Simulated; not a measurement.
# The (100) face of wurtzite AlN (16-atom slab): surface electronic structure, part 3 of 4

Aim: the bands that angle-resolved photoemission would see on the (100) face of wurtzite AlN (16-atom slab), and the vacuum level.

DFT, PBE, plane-wave PAW, scalar-relativistic; PAW set soft_1.

So far, gap on the k-mesh (eV): step 2 (the crystal that the slab is cut from) 4.21.

**4. Bands by layer (continued)**

How the area divides among the shells (%):

| shell | 21.2 eV | 100 eV | 1486.7 eV | 5414.7 eV | 8047.8 eV |
| --- | --- | --- | --- | --- | --- |
| Al 3s | 0.5 | 2.7 | 17.1 | 26.5 | 29.0 |
| Al 3p | 0.3 | 4.4 | 3.8 | 1.6 | 1.2 |
| N 2s | 0.0 | 29.3 | 70.8 | 69.9 | 68.5 |
| N 2p | 99.2 | 63.7 | 8.2 | 2.1 | 1.4 |

Cross sections used, in Mb an electron:

| shell | 21.2 eV | 100 eV | 1486.7 eV | 5414.7 eV | 8047.8 eV |
| --- | --- | --- | --- | --- | --- |
| Al 3s | 0.15 | 0.053 | 3.5e-4 | 1.3e-5 | 4.3e-6 |
| Al 3p | 0.070 | 0.040 | 4.0e-5 | 4.4e-7 | 1.0e-7 |
| N 2s | - | 0.23 | 5.8e-4 | 1.4e-5 | 4.1e-6 |
| N 2p | 3.1 | 0.17 | 2.8e-5 | 1.8e-7 | 3.6e-8 |

Regions along c: top from 13.7 to 19.5 Å, middle from 9.2 to 12.8 Å.

States with weight above 0.08 nearest the zero at X of the zone, within the window kept, -6.1 to 6.7 eV (levels that the program groups as degenerate share a row):

| E (eV) | weight, total | weight, top | weight, middle |
| --- | --- | --- | --- |
| -2.18 | 1.00 | 0.34 | 0.29 |
| -2.12 | 1.00 | 0.18 | 0.38 |
| -2.10 | 1.00 | 0.47 | 0.05 |
| -1.88 | 1.00 | 0.15 | 0.38 |
| -1.83 | 1.00 | 0.16 | 0.64 |
| -1.56 | 1.00 | 0.06 | 0.69 |
| -1.49 | 1.00 | 0.21 | 0.29 |
| -1.02 | 1.00 | 0.20 | 0.38 |
| -0.21 | 1.00 | 0.45 | 0.07 |
| -0.18 | 1.00 | 0.46 | 0.05 |

States with weight above 0.08 nearest the zero at Γ of the zone, within the window kept, -6.1 to 6.7 eV (levels that the program groups as degenerate share a row):

| E (eV) | weight, total | weight, top | weight, middle |
| --- | --- | --- | --- |
| -1.27 | 1.00 | 0.06 | 0.73 |
| -0.90 | 1.00 | 0.37 | 0.20 |
| -0.79 | 1.00 | 0.08 | 0.59 |
| -0.74 | 1.00 | 0.31 | 0.22 |
| -0.58 | 1.00 | 0.22 | 0.36 |
| -0.42 | 1.00 | 0.11 | 0.57 |
| -0.30 | 1.00 | 0.43 | 0.10 |
| -0.22 | 1.00 | 0.28 | 0.28 |
| -0.18 | 1.00 | 0.42 | 0.08 |
| -0.07 | 1.00 | 0.36 | 0.16 |

States with weight above 0.08 nearest the zero at Y of the zone, within the window kept, -6.1 to 6.7 eV (levels that the program groups as degenerate share a row):

| E (eV) | weight, total | weight, top | weight, middle |
| --- | --- | --- | --- |
| -3.27 | 2.00 | 0.55 | 0.54 |
| -2.15 | 2.00 | 0.90 | 0.14 |
| -1.93 | 2.00 | 0.46 | 0.87 |
| -1.63 | 2.00 | 0.17 | 1.23 |
| -1.44 | 2.00 | 0.10 | 1.56 |
| -1.41 | 2.00 | 0.69 | 0.43 |
| -0.99 | 2.00 | 0.23 | 1.00 |
| -0.45 | 2.00 | 0.78 | 0.26 |
| -0.20 | 2.00 | 0.71 | 0.32 |
| 3.32 | 2.00 | 0.94 | 0.04 |

States with weight above 0.08 nearest the zero at S of the zone, within the window kept, -6.1 to 6.7 eV (levels that the program groups as degenerate share a row):

| E (eV) | weight, total | weight, top | weight, middle |
| --- | --- | --- | --- |
| -5.13 | 2.00 | 0.80 | 0.28 |
| -2.94 | 2.00 | 0.63 | 0.44 |
| -2.62 | 2.00 | 0.15 | 1.27 |
| -1.91 | 2.00 | 0.43 | 0.63 |
| -1.58 | 2.00 | 0.20 | 1.42 |
| -1.58 | 2.00 | 0.83 | 0.16 |
| -1.18 | 2.00 | 0.13 | 1.00 |
| -1.13 | 2.00 | 0.78 | 0.38 |
| -0.01 | 2.00 | 0.89 | 0.15 |
| 3.94 | 2.00 | 0.78 | 0.19 |

The largest force component on a free atom is 0.023 eV/Å, so the atoms are at rest for these settings too.

**5. Z+1 stand-in on atom 3**

System of this step: Al16N15O. The cell holds 32 atoms: 16 Al, 1 O and 15 N. Cell: a = 6.226 Å, b = 4.981 Å, c = 21.986 Å, α = 90.0°, β = 90.0°, γ = 90.0°. It derives from AlN. Regions: L1, 4 atoms (1 O, 1 N and 2 Al); L2, 4 atoms (2 N and 2 Al); L3, 4 atoms (2 Al and 2 N); mid, 8 atoms (4 Al and 4 N); rest, 12 atoms (6 Al and 6 N). Vacuum lies along c.

An atom with a screened core hole acts much like the next element, so total energies with that element on different sites give core-level shifts. The cell is repeated 2×1×1 to part the stand-in from its images.

The input, input.yaml:

```yaml
crystal:
  lattice:
    - [6.226, 0.0, 0.0]
    - [0.0, 4.981, 0.0]
    - [0.0, 0.0, 21.98645694]
  atoms:
    - { symbol: Al, position: [0.5, 0.4777008099, 0.6950329059] }
    - { symbol: Al, position: [1.0, 0.4777008099, 0.6950329059] }
    - { symbol: O, position: [0.5, 0.1245307879, 0.7042487641] }
    - { symbol: "N", position: [1.0, 0.1245307879, 0.7042487641] }
    - { symbol: Al, position: [0.25, 0.0101033215, 0.668031115] }
    - { symbol: Al, position: [0.75, 0.0101033215, 0.668031115] }
    - { symbol: "N", position: [0.25, 0.6270899344, 0.6654828157] }
    - { symbol: "N", position: [0.75, 0.6270899344, 0.6654828157] }
    - { symbol: "N", position: [0.25, 0.12, 0.581745385] }
    - { symbol: "N", position: [0.75, 0.12, 0.581745385] }
    - { symbol: Al, position: [0.25, 0.5, 0.581745385] }
    - { symbol: Al, position: [0.75, 0.5, 0.581745385] }
    - { symbol: Al, position: [0.5, 0.0, 0.540872693] }
    - { symbol: Al, position: [1.0, 0.0, 0.540872693] }
    - { symbol: "N", position: [0.5, 0.62, 0.540872693] }
    - { symbol: "N", position: [1.0, 0.62, 0.540872693] }
    - { symbol: Al, position: [0.5, 0.5, 0.459127307] }
    - { symbol: Al, position: [1.0, 0.5, 0.459127307] }
    - { symbol: "N", position: [0.5, 0.12, 0.459127307] }
    - { symbol: "N", position: [1.0, 0.12, 0.459127307] }
    - { symbol: Al, position: [0.25, 0.0, 0.418254615] }
    - { symbol: Al, position: [0.75, 0.0, 0.418254615] }
    - { symbol: "N", position: [0.25, 0.62, 0.418254615] }
    - { symbol: "N", position: [0.75, 0.62, 0.418254615] }
    - { symbol: Al, position: [0.25, 0.5101033215, 0.331968885] }
    - { symbol: Al, position: [0.75, 0.5101033215, 0.331968885] }
    - { symbol: "N", position: [0.25, 0.1270899344, 0.3345171843] }
    - { symbol: "N", position: [0.75, 0.1270899344, 0.3345171843] }
    - { symbol: "N", position: [0.5, 0.6245307879, 0.2957512359] }
    - { symbol: "N", position: [1.0, 0.6245307879, 0.2957512359] }
    - { symbol: Al, position: [0.5, -0.0222991901, 0.3049670941] }
    - { symbol: Al, position: [1.0, -0.0222991901, 0.3049670941] }
kpoints:
  mp_grid: { grid: [4, 6, 1] }
scf:
  occupations: { method: fermi_dirac, width: 0.02 }
  n_extra_bands: 15
hamiltonian:
  xc: pbe
  pseudopotentials: { kind: paw, paw: { folder: soft_1 } }
output:
  forces: true
  write_potential: true
  volumetric_format: []
efield:
  axis: 3
  dipole_correction: true
```

Launch:

```sh
dft run input.yaml --threads 4 --pin off --max-ram 14336MiB --backend cpu --events-out ev --progress --plain --runs-dir out
```

Numbers of over 12 decimals in the logs are rounded to 6 here.

Log:

```text
[...]
Crystal: 32 atoms, lattice volume = 681.838 Å³
Basis set: ecut = 420 eV, 13381 PW (Γ), exchange–correlation on 90×72×300 points (8 copies of the dense FFT grid, shifted against one another)
Bands: 80, of which v1, the nominal top of the filled ones, is band 65 counted from 1 (64 counted from 0)
Symmetry: 2 space group operations
[...]
k-points: 12 of 24 (time reversal used)
[...]
SCF iter   1: F=—  HF=-15005.582958 eV  |F-HF|=—  |Δ(HF+E_count)|=         —  Δρ=1.28e-1  dr2=1.45e2  ethr=3.10e-3  p=0.000 e·Å  D=9.09e-10 V/Å  ΔV_dip=-0.00 eV  dr2_dipole=1.61e0  V_vac-E_F(+/−)=6.18/6.18 eV  ⟨swp⟩=9.0  Hψ=5302  notcnv=0  defer=10
efield: sawtooth ramp at fractional position 0.9500 (placed from the atoms, in the widest stretch of the axis that holds none; the zero of the levels goes with the place), width 0.1000; the density the first Hamiltonian is built on has a dipole p = 0.000 e·Å; the dipole correction subtracts the counter field D = 9.09e-10 V/Å, which shifts the + side's vacuum level by -0.00 eV against the − side's; the planar-averaged density in the ramp window peaks in size at 3.6e-5 e/Å³
[...]
SCF iter   2: F=—  HF=-15021.120880 eV  |F-HF|=—  |Δ(HF+E_count)|=    1.55e1  Δρ=1.75e-1  dr2=2.52e2  ethr=3.10e-3  p=0.242 e·Å  D=6.42e-2 V/Å  ΔV_dip=-1.41 eV  dr2_dipole=2.72e1  V_vac-E_F(+/−)=1.31/2.72 eV  ⟨swp⟩=10.9  Hψ=4289  notcnv=0  defer=104
[...]
SCF iter  16: F=-14962.589527 eV  HF=-14962.589527 eV  |F-HF|=9.91e-10  |Δ(HF+E_count)|=   3.78e-8  Δρ=1.91e-6  dr2=4.64e-8  ethr=7.75e-11  p=-0.089 e·Å  D=-2.35e-2 V/Å  ΔV_dip=0.52 eV  dr2_dipole=9.84e-10  V_vac-E_F(+/−)=3.44/2.92 eV  ⟨swp⟩=34.2  Hψ=11098  notcnv=0
WARN: efield: at this solve's end the planar-averaged density reaches 5.79e-5 e/Å³ inside the ramp window [0.9045, 0.0955] (bound 1e-5 e/Å³); the window's nearer edge stands 4.40 Å from this solve's nearest atom along the axis. Its work functions, free energy, forces, stress, dipole, levels and responses can be off, and this figure does not tell by how much. A short vacuum, a low `basis.ecutwfc` or `basis.ecutrho_ratio` and negative occupations (`scf.occupations.method`) can put density there. See the manual's quickstart, § The vacuum guard
SCF 1 converged in 16 iterations: F = -14962.589527 eV  dr2 = 4.64e-8
[...]
SCF converged after 16 iterations
Free energy (F): -14962.589527 eV
[...]
Internal energy: -14962.586780 eV  (E = F + TS)
E sigma→0 (E₀):  -14962.588153 eV
Entropy (-TS):   -0.002747 eV (-0.086 meV/atom)
Fermi energy:    3.615391 eV
Dipole field:    D = -0.023539 V/Å  (p = -0.088698 e·Å, saw-weighted, corrected)
Work function:   Φ+ = 3.4359 eV   Φ− = 2.9192 eV
Levels:          The Fermi level and band energies are counted from a zero that moves with the ramp; work functions are not
Vacuum region:   at the solve's end the planar-averaged density reaches 5.79e-5 e/Å³ inside the ramp window [0.9045, 0.0955] (bound 1e-5 e/Å³)
[...]
--- Forces (eV/Å), atoms counted from 1 ---
  atom   1  Al     0.00000000     1.28449471     1.95930566
  atom   2  Al     0.00000000     0.46736769     0.99663191
  atom   3  O      0.00000000    -0.27259228    -1.01221736
  atom   4  N      0.00000000    -0.22121184    -0.24646285
  atom   5  Al    -0.88371263    -0.64399551    -0.37873758
  atom   6  Al     0.88371263    -0.64399551    -0.37873758
  atom   7  N      0.31335273    -0.13364270    -0.58940534
  atom   8  N     -0.31335273    -0.13364270    -0.58940534
  atom   9  N      0.38423126    -0.08113823     0.74189476
  atom  10  N     -0.38423126    -0.08113823     0.74189476
  atom  11  Al    -0.13687332     0.24877997    -0.65385919
  atom  12  Al     0.13687332     0.24877997    -0.65385919
  atom  13  Al     0.00000000     0.14586412    -0.05890406
  atom  14  Al     0.00000000     0.09905808     0.11779306
  atom  15  N      0.00000000    -0.13606849     0.51232848
  atom  16  N      0.00000000    -0.12647340     0.39943172
  atom  17  Al     0.00000000     0.30079585    -0.60462857
  atom  18  Al     0.00000000     0.32750797    -0.59355617
  atom  19  N      0.00000000    -0.11852186    -0.11918231
  atom  20  N      0.00000000    -0.10853107    -0.05979868
  atom  21  Al     0.01230883    -0.04408494     0.16786534
  atom  22  Al    -0.01230883    -0.04408494     0.16786534
  atom  23  N      0.00208023    -0.15119087     0.07670149
  atom  24  N     -0.00208023    -0.15119087     0.07670149
  atom  25  Al     0.00164595    -0.01966171    -0.12879010
  atom  26  Al    -0.00164595    -0.01966171    -0.12879010
  atom  27  N     -0.00418510     0.00655840     0.18790050
  atom  28  N      0.00418510     0.00655840     0.18790050
  atom  29  N      0.00000000    -0.03769757     0.09000769
  atom  30  N      0.00000000    -0.03733744     0.09123526
  atom  31  Al     0.00000000     0.03499460    -0.15907095
  atom  32  Al     0.00000000     0.03501812    -0.15991218
  max |Σ_I F_I| component: 1.40e-4 eV/Å
--- Band table (eV; the first three rows and the last of 12) ---
  k-point 0: bands = [... 61 lower, 0.4936, 0.5917, 0.6368, 2.9322, 3.5869, 4.3351, 4.8753, 5.1521, ... 11 higher]
  k-point 1: bands = [... 61 lower, 0.4521, 0.5731, 0.6468, 3.1835, 3.7967, 4.2210, 4.7018, 5.0598, ... 11 higher]
  k-point 2: bands = [... 61 lower, 0.3648, 0.5429, 0.7404, 3.5353, 4.0764, 4.1637, 4.6251, 4.9526, ... 11 higher]
  k-point 11: bands = [... 61 lower, 0.1609, 0.7493, 0.7500, 3.9685, 4.4003, 4.5997, 4.6007, 5.2837, ... 11 higher]
```

Elapsed: 62 s, on 4 threads of Intel Xeon at 2.50GHz (Skylake/Cascade Lake), shared host; peak memory 1.6 GiB; 3.8 min of CPU time.

This run has no spin polarisation although its electron count is odd.

This step gave:

| Item | Value |
| --- | --- |
| free energy | -14962.5895 eV |
| energy at zero smearing | -14962.5882 eV |
| smearing term TS | 0.002747 eV |
| Fermi energy | 3.615 eV |
| symmetry operations | 2 |

**6. Z+1 stand-in on atom 1**

A self-consistent run at this geometry gives its density, potential and energy.

System of this step: Al15SiN16. The cell holds 32 atoms: 1 Si, 15 Al and 16 N. Cell: a = 6.226 Å, b = 4.981 Å, c = 21.986 Å, α = 90.0°, β = 90.0°, γ = 90.0°. It derives from AlN. Regions: L1, 4 atoms (2 N, 1 Si and 1 Al); L2, 4 atoms (2 N and 2 Al); L3, 4 atoms (2 Al and 2 N); mid, 8 atoms (4 Al and 4 N); rest, 12 atoms (6 Al and 6 N). Vacuum lies along c.

The same swap on atom 1.

Edit input.yaml of step 5 so:

```diff
@@ -6,5 +6,5 @@
   atoms:
-    - { symbol: Al, position: [0.5, 0.4777008099, 0.6950329059] }
+    - { symbol: Si, position: [0.5, 0.4777008099, 0.6950329059] }
     - { symbol: Al, position: [1.0, 0.4777008099, 0.6950329059] }
-    - { symbol: O, position: [0.5, 0.1245307879, 0.7042487641] }
+    - { symbol: "N", position: [0.5, 0.1245307879, 0.7042487641] }
     - { symbol: "N", position: [1.0, 0.1245307879, 0.7042487641] }
```

Log:

```text
[...]
Crystal: 32 atoms, lattice volume = 681.838 Å³
Basis set: ecut = 420 eV, 13381 PW (Γ), exchange–correlation on 90×72×300 points (8 copies of the dense FFT grid, shifted against one another)
Bands: 80, of which v1, the nominal top of the filled ones, is band 65 counted from 1 (64 counted from 0)
Symmetry: 2 space group operations
[...]
k-point 0: bands = [... 61 lower, 0.3611, 0.4243, 0.5029, 2.8083, 3.4095, 3.9965, 4.7117, 5.3222, ... 11 higher]
  k-point 1: bands = [... 61 lower, 0.3425, 0.4532, 0.4788, 2.9750, 3.6088, 3.9531, 4.5489, 5.1557, ... 11 higher]
  k-point 2: bands = [... 61 lower, 0.3781, 0.4416, 0.5737, 3.1022, 3.8814, 4.0866, 4.4702, 4.9515, ... 11 higher]
  k-point 11: bands = [... 61 lower, 0.5084, 0.5915, 0.5930, 3.3752, 4.4014, 4.4019, 4.5519, 5.4859, ... 11 higher]
[key lines of the parts left out:]
SCF converged after 20 iterations
Free energy (F): -14876.242206 eV
Fermi energy:    3.213504 eV
Dipole field:    D = -0.041618 V/Å  (p = -0.156821 e·Å, saw-weighted, corrected)
Work function:   Φ+ = 3.9324 eV   Φ− = 3.0174 eV
```

The job ended after 65 s (4 threads; peak memory 1.6 GiB; 4 min of CPU time).

Numbers from this step:

```yaml
free_energy: -14876.2422 eV
energy_at_zero_smearing: -14876.2381 eV
smearing_term_ts: 0.008277 eV
fermi_energy: 3.214 eV
```

**7. Z+1 stand-in on atom 7**

System of this step: Al16N15O. The cell holds 32 atoms: 16 Al, 15 N and 1 O. Cell: a = 6.226 Å, b = 4.981 Å, c = 21.986 Å, α = 90.0°, β = 90.0°, γ = 90.0°. It derives from AlN. Regions: L1, 4 atoms (2 N and 2 Al); L2, 4 atoms (1 O, 1 N and 2 Al); L3, 4 atoms (2 Al and 2 N); mid, 8 atoms (4 Al and 4 N); rest, 12 atoms (6 Al and 6 N). Vacuum lies along c.

The same swap on atom 7.

Edit input.yaml of step 6 so:

```diff
@@ -6,3 +6,3 @@
   atoms:
-    - { symbol: Si, position: [0.5, 0.4777008099, 0.6950329059] }
+    - { symbol: Al, position: [0.5, 0.4777008099, 0.6950329059] }
     - { symbol: Al, position: [1.0, 0.4777008099, 0.6950329059] }
@@ -12,3 +12,3 @@
     - { symbol: Al, position: [0.75, 0.0101033215, 0.668031115] }
-    - { symbol: "N", position: [0.25, 0.6270899344, 0.6654828157] }
+    - { symbol: O, position: [0.25, 0.6270899344, 0.6654828157] }
     - { symbol: "N", position: [0.75, 0.6270899344, 0.6654828157] }
```

Log:

```text
[...]
Crystal: 32 atoms, lattice volume = 681.838 Å³
Basis set: ecut = 420 eV, 13381 PW (Γ), exchange–correlation on 90×72×300 points (8 copies of the dense FFT grid, shifted against one another)
Bands: 80, of which v1, the nominal top of the filled ones, is band 65 counted from 1 (64 counted from 0)
Symmetry: 2 space group operations
[...]
k-point 0: bands = [... 61 lower, 0.3779, 0.4742, 0.5161, 2.6084, 3.4708, 4.4753, 4.7692, 5.0405, ... 11 higher]
  k-point 1: bands = [... 61 lower, 0.3360, 0.4568, 0.5287, 2.9321, 3.6869, 4.2905, 4.6034, 4.9034, ... 11 higher]
  k-point 2: bands = [... 61 lower, 0.3276, 0.4232, 0.6220, 3.4115, 3.9659, 4.1693, 4.5326, 4.6401, ... 11 higher]
  k-point 11: bands = [... 61 lower, 0.3850, 0.6274, 0.6305, 3.9029, 4.4402, 4.4874, 4.4875, 4.9804, ... 11 higher]
[key lines of the parts left out:]
SCF converged after 15 iterations
Free energy (F): -14961.314646 eV
Fermi energy:    3.501667 eV
Dipole field:    D = -0.035171 V/Å  (p = -0.132527 e·Å, saw-weighted, corrected)
Work function:   Φ+ = 3.6908 eV   Φ− = 2.9176 eV
```

Run time: 58 s. Hardware: 4 threads; peak memory 1.6 GiB.

This step gave:

| Property | Result |
| --- | --- |
| free energy | -14961.3146 eV |
| energy at zero smearing | -14961.3134 eV |
| smearing term TS | 0.002468 eV |
| Fermi energy | 3.502 eV |

**8. Z+1 stand-in on atom 5**

System of this step: Al15SiN16. The cell holds 32 atoms: 15 Al, 16 N and 1 Si. Its edges and angles: a = 6.226 Å, b = 4.981 Å, c = 21.986 Å, α = 90.0°, β = 90.0°, γ = 90.0°. It derives from AlN. Regions: L1, 4 atoms (2 N and 2 Al); L2, 4 atoms (2 N, 1 Si and 1 Al); L3, 4 atoms (2 Al and 2 N); mid, 8 atoms (4 Al and 4 N); rest, 12 atoms (6 Al and 6 N). Vacuum lies along c.

The same swap on atom 5.

Edit input.yaml of step 7 so:

```diff
@@ -10,5 +10,5 @@
     - { symbol: "N", position: [1.0, 0.1245307879, 0.7042487641] }
-    - { symbol: Al, position: [0.25, 0.0101033215, 0.668031115] }
+    - { symbol: Si, position: [0.25, 0.0101033215, 0.668031115] }
     - { symbol: Al, position: [0.75, 0.0101033215, 0.668031115] }
-    - { symbol: O, position: [0.25, 0.6270899344, 0.6654828157] }
+    - { symbol: "N", position: [0.25, 0.6270899344, 0.6654828157] }
     - { symbol: "N", position: [0.75, 0.6270899344, 0.6654828157] }
```

Log:

```text
[...]
Crystal: 32 atoms, lattice volume = 681.838 Å³
Basis set: ecut = 420 eV, 13381 PW (Γ), exchange–correlation on 90×72×300 points (8 copies of the dense FFT grid, shifted against one another)
Bands: 80, of which v1, the nominal top of the filled ones, is band 65 counted from 1 (64 counted from 0)
Symmetry: 2 space group operations
[...]
k-point 0: bands = [... 61 lower, 0.5047, 0.6113, 0.6441, 3.0926, 3.6328, 4.4485, 4.8951, 4.9464, ... 11 higher]
  k-point 1: bands = [... 61 lower, 0.4633, 0.5801, 0.6662, 3.3864, 3.8335, 4.2484, 4.7216, 4.8494, ... 11 higher]
  k-point 2: bands = [... 61 lower, 0.3770, 0.5467, 0.7583, 3.7417, 4.1082, 4.1312, 4.6392, 4.6680, ... 11 higher]
  k-point 11: bands = [... 61 lower, -0.2064, 0.7620, 0.7627, 4.2281, 4.2787, 4.6353, 4.6368, 5.2028, ... 11 higher]
[key lines of the parts left out:]
SCF converged after 17 iterations
Free energy (F): -14876.015256 eV
Fermi energy:    3.776801 eV
Dipole field:    D = -0.026804 V/Å  (p = -0.100999 e·Å, saw-weighted, corrected)
Work function:   Φ+ = 3.4434 eV   Φ− = 2.8548 eV
```

It took 68 s on 4 threads; peak memory 1.6 GiB; 4.2 min of CPU time.

Numbers from this step:

| Property | Result |
| --- | --- |
| free energy | -14876.0153 eV |
| energy at zero smearing | -14876.0136 eV |
| smearing term TS | 0.003235 eV |
| Fermi energy | 3.777 eV |

**9. Z+1 stand-in on atom 9**

System of this step: Al16N15O. The cell holds 32 atoms: 16 Al, 15 N and 1 O. Cell: a = 6.226 Å, b = 4.981 Å, c = 21.986 Å, α = 90.0°, β = 90.0°, γ = 90.0°. It derives from AlN. Regions: L1, 4 atoms (2 N and 2 Al); L2, 4 atoms (2 N and 2 Al); L3, 4 atoms (2 Al, 1 O and 1 N); mid, 8 atoms (4 Al and 4 N); rest, 12 atoms (6 Al and 6 N). Vacuum lies along c.

The same swap on atom 9.

Edit input.yaml of step 8 so:

```diff
@@ -10,3 +10,3 @@
     - { symbol: "N", position: [1.0, 0.1245307879, 0.7042487641] }
-    - { symbol: Si, position: [0.25, 0.0101033215, 0.668031115] }
+    - { symbol: Al, position: [0.25, 0.0101033215, 0.668031115] }
     - { symbol: Al, position: [0.75, 0.0101033215, 0.668031115] }
@@ -14,3 +14,3 @@
     - { symbol: "N", position: [0.75, 0.6270899344, 0.6654828157] }
-    - { symbol: "N", position: [0.25, 0.12, 0.581745385] }
+    - { symbol: O, position: [0.25, 0.12, 0.581745385] }
     - { symbol: "N", position: [0.75, 0.12, 0.581745385] }
```

Log:

```text
[...]
Crystal: 32 atoms, lattice volume = 681.838 Å³
Basis set: ecut = 420 eV, 13381 PW (Γ), exchange–correlation on 90×72×300 points (8 copies of the dense FFT grid, shifted against one another)
Bands: 80, of which v1, the nominal top of the filled ones, is band 65 counted from 1 (64 counted from 0)
Symmetry: 2 space group operations
[...]
k-point 0: bands = [... 61 lower, 0.4761, 0.5944, 0.5999, 2.9606, 3.6275, 4.6064, 4.6323, 4.8521, ... 11 higher]
  k-point 1: bands = [... 61 lower, 0.4343, 0.5363, 0.6479, 3.3324, 3.8361, 4.3697, 4.5013, 4.6736, ... 11 higher]
  k-point 2: bands = [... 61 lower, 0.3486, 0.4957, 0.7357, 3.8550, 4.1220, 4.1857, 4.3199, 4.5996, ... 11 higher]
  k-point 11: bands = [... 61 lower, 0.3104, 0.7266, 0.7273, 4.5161, 4.5597, 4.6440, 4.6625, 5.0054, ... 11 higher]
[key lines of the parts left out:]
SCF converged after 14 iterations
Free energy (F): -14961.309718 eV
Fermi energy:    3.845039 eV
Dipole field:    D = -0.013515 V/Å  (p = -0.050926 e·Å, saw-weighted, corrected)
Work function:   Φ+ = 3.2736 eV   Φ− = 2.9768 eV
```

The job ended after 58 s (4 threads; peak memory 1.6 GiB).

Numbers from this step:

| Quantity | Value |
| --- | --- |
| free energy | -14961.3097 eV |
| energy at zero smearing | -14961.3073 eV |
| smearing term TS | 0.004740 eV |
| Fermi energy | 3.845 eV |

[end of part 3 of 4]

[Logs are printed without paths, hosts, clocks, repeated set-up lines and the standing remarks that a program may print on its own settings, such as how far it seeks lower states.]

[Hosts, paths, dates, database ids (printed as entryN), source tags and the programs' standing remarks are cut or masked in the printed files.]

[Maps of the electrostatic potential energy from the program leave out the sawtooth potential of an applied field or a dipole correction, so their vacuum need not be flat; work functions include it.]
